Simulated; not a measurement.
**Predicting a coupling of Tl2NiF4 from a short series in U**

One exchange coupling of Tl2NiF4 was computed for several values of U. Fit a simple law to all rows but one, and predict the row left out.

Method: PBEsol with U = 6 eV on Ni d; plane-wave spin-polarised DFT, collinear, default PAW files, exchange couplings from one run's states.

In doubt: couplings from runs with rigid moments are approximate, which bears on exchange couplings and what follows from them.

### Step 1. Starting point

It takes space group I4/mmm (No. 139, tetragonal). Conventional cell: a = 4.052 Å, b = 4.052 Å, c = 13.887 Å, α = 90.00°, β = 90.00°, γ = 90.00°. Nearest to Tl lie 9 F at 2.87 to 2.90 Å. Nearest to Ni lie 6 F at 1.98 to 2.03 Å. Nearest to F lie 1 Ni at 1.98 Å. Nearest to F lie 2 Ni at 2.03 Å. Farther neighbours and most contacts between anions are not listed.

### Step 2. The reference run

input.yaml reads:

```yaml
crystal:
  lattice:
    - [-2.02587001, 2.02587001, 6.94334045]
    - [2.02587001, -2.02587001, 6.94334045]
    - [4.05174002, 4.05174002, -13.8866809]
  atoms:
    - { symbol: Tl, position: [0.35042292, 0.35042292, 0.0] }
    - { symbol: Tl, position: [0.35042292, 0.35042292, 0.5] }
    - { symbol: Tl, position: [0.64957708, 0.64957708, 0.0] }
    - { symbol: Tl, position: [0.64957708, 0.64957708, 0.5] }
    - { symbol: Ni, position: [0.0, 0.0, 0.0], spin: 1.7 }
    - { symbol: Ni, position: [0.0, 0.0, 0.5], spin: -1.7 }
    - { symbol: F, position: [0.14268283, 0.14268283, 0.0] }
    - { symbol: F, position: [0.14268283, 0.14268283, 0.5] }
    - { symbol: F, position: [0.85731717, 0.85731717, 0.0] }
    - { symbol: F, position: [0.85731717, 0.85731717, 0.5] }
    - { symbol: F, position: [0.5, 0.0, 0.25] }
    - { symbol: F, position: [0.5, 0.0, 0.75] }
    - { symbol: F, position: [0.0, 0.5, 0.25] }
    - { symbol: F, position: [0.0, 0.5, 0.75] }
magnetization:
  spin_polarized: true
kpoints:
  mp_grid: { grid: [8, 8, 4] }
  band_path:
    path:
      - [0.0, 0.0, 0.0]
      - [-0.5, -0.5, 1.0]
      - [-0.2925653525, -0.7074346475, 1.0]
      - [0.2925653525, -0.2925653525, 0.0]
      - [0.0, 0.0, 0.0]
      - [0.0, 0.0, -0.5]
      - [0.2925653525, -0.2925653525, -0.5]
    npoints: 11
hamiltonian:
  xc: pbesol
  hubbard:
    sites: [{ species: Ni, l: d, u_eff: 6.0, starting_ns: occupation_matrices }]
    projectors: ortho-atomic
scf:
  occupations: { method: fermi_dirac, width: 0.1 }
  lower_state_search: "off"
output:
  write_bands: true
  eigenstates:
    nscf_kmesh: { grid: [8, 8, 4] }
    top_band: c108
    exchange_couplings: { magnetic: [{ species: Ni }], moments: rigid }
checkpoint:
  read: ground.run
```

The run is started by

```bash
$ dft run input.yaml --threads 4 --pin off --max-ram 8192MiB --backend cpu --events-out ev --progress --plain --runs-dir out
```

Numbers of over 12 decimals in the logs are rounded to 6 here.

The log of the run:

```text
[...]
k-point 0 ↑: bands = [... 68 lower, 4.0964, 4.2242, 4.8690, 5.1036, 9.3611, 10.1371, 10.2952, 10.3447, ... 13 higher]
  k-point 1 ↑: bands = [... 68 lower, 4.4829, 4.7048, 5.1494, 5.2269, 9.5521, 10.0463, 10.2384, 10.4727, ... 13 higher]
  k-point 2 ↑: bands = [... 68 lower, 4.8296, 5.2591, 5.2620, 5.3297, 9.7726, 9.9613, 10.4506, 10.7038, ... 13 higher]
  k-point 54 ↓: bands = [... 68 lower, 5.0830, 5.1713, 5.1998, 5.2398, 9.9607, 10.0493, 10.4582, 10.4591, ... 13 higher]
Occupation matrices written to <dir>
[key lines of the parts left out:]
SCF converged after 17 iterations
Magnetization: 0.0000 μB (72.0000 up, 72.0000 down)
Free energy (F): -63195.657538 eV
Fermi energy:    7.439454 eV
```

Wall time 2.1 min (4 threads of Intel Xeon Platinum 8488C (Sapphire Rapids), shared host); peak memory 3.4 GiB.

The state is antiferromagnetic, the couplings are taken by the formula for rigid moments, and E = −Σ J_ij e_i·e_j over ordered pairs of unit vectors. The series follows the Ni–Ni pairs at 4.05 Å that are the strongest in this run. The other runs read the same saved state with another U_eff and converge it again.

### Step 3. The series

| U (eV) | J (meV) | mean-field temperature (K) | largest moment (μB) | cheapest rotation on the mesh | gap |
| --- | --- | --- | --- | --- | --- |
| 0 | -15.03 | 494 | 1.53 | not negative | open |
| 2.4 | -10.68 | 336 | 1.64 | not negative | open |
| 4.2 | ? | ? | ? | ? | ? |
| 6 | -5.911 | 182 | 1.72 | not negative | open |
| 7.8 | -4.349 | 133 | 1.75 | not negative | open |
| 9.6 | -3.19 | 97.5 | 1.77 | not negative | open |

The cheapest rotation is the lowest energy of a small turn of the moments; a negative one marks a state that is not the lowest by its couplings. Wanted: J at U = 4.2 eV.

### Step 4. The fit

As a first guess: antiferromagnetic exchange by virtual hops, direct or through an anion, goes as t²/(U + Δ) in its simplest form, with a hopping t and an offset Δ that U does not change. Then 1/|J| is a straight line in U: 1/|J| = a + b U.

| x = U | y = 1/\|J\| | x − x̄ | y − ȳ | fit |
| --- | --- | --- | --- | --- |
| 0 | 0.06653 | -5.16 | -0.108 | 0.04568 |
| 2.4 | 0.09363 | -2.76 | -0.0809 | 0.1056 |
| 6 | 0.1692 | 0.840 | -0.00538 | 0.1955 |
| 7.8 | 0.2299 | 2.64 | 0.0554 | 0.2405 |
| 9.6 | 0.3135 | 4.44 | 0.139 | 0.2854 |

With x̄ = 5.160 and ȳ = 0.1746, least squares gives b = Σ(x − x̄)(y − ȳ)/Σ(x − x̄)² = 0.02497 and a = ȳ − b x̄ = 0.04568. At x = 4.2 the line gives y = 0.1506, so J = -6.64 meV.

### Step 5. What came out

- J predicted by the fit: -6.64 meV
- J of the withheld run: -7.98 meV
- mean-field temperature of the withheld run: 248 K
- largest moment of the withheld run: 1.68 μB
- its cheapest rotation and gap: not negative, open

**Reading.** The fit predicts -6.64 meV, and the withheld run gave -7.98 meV: a miss of 17 %. The line holds the rows used within 46 % of J, so this law does not describe the series. No offset Δ is read from this fit. A straight line in J itself holds these rows as well or better (within 28 %), so the series does not single out the hopping form. In 6 of the 6 runs the program gave no Tyablikov temperature (state not lowest and mean unsettled).

To bear in mind: Couplings at rigid moments can miss size and sign. Temperatures are mean-field values for classical spins, which lie above the model's own transition. Against total energies, these couplings put the other orders at 23 meV («antiferro q=(0,1/2,0) +−», self-consistent 22) and 47 meV («ferro +», self-consistent 45) a magnetic atom above «antiferro q=(0,0,1/2) +−» (free energies at a smearing of 0.1 eV; pairs out to 11.0 Å, the last 1 Å of which moves the sums by up to 3.4e-4 meV; q in fractions of the reciprocal vectors of the smallest cell). The cell is a computed entry of a database, at its computed volume; whether it is the phase that this substance takes at low temperature was not checked, so the results belong to this structure alone. Left out of this account: 6 Monte Carlo runs that failed a check (kept pairs that miss the full mean field or do not join the spins in all directions, a cold end out of equilibrium, or a doubtful anisotropy). The program's own search for lower states was off in the run that this rests on.

[Logs and program files are shortened in this print: banners, set-up blocks, solver, clock and traceback lines can be left out without a mark of their own.]

[Logs are printed without paths, hosts, clocks, repeated set-up lines and the standing remarks that a program may print on its own settings, such as how far it seeks lower states.]

[Hosts, paths, dates, database ids (printed as entryN), source tags and the programs' standing remarks are cut or masked in the printed files.]

[Where a cell is said to come from a database of computed structures, the database is the Materials Project.]
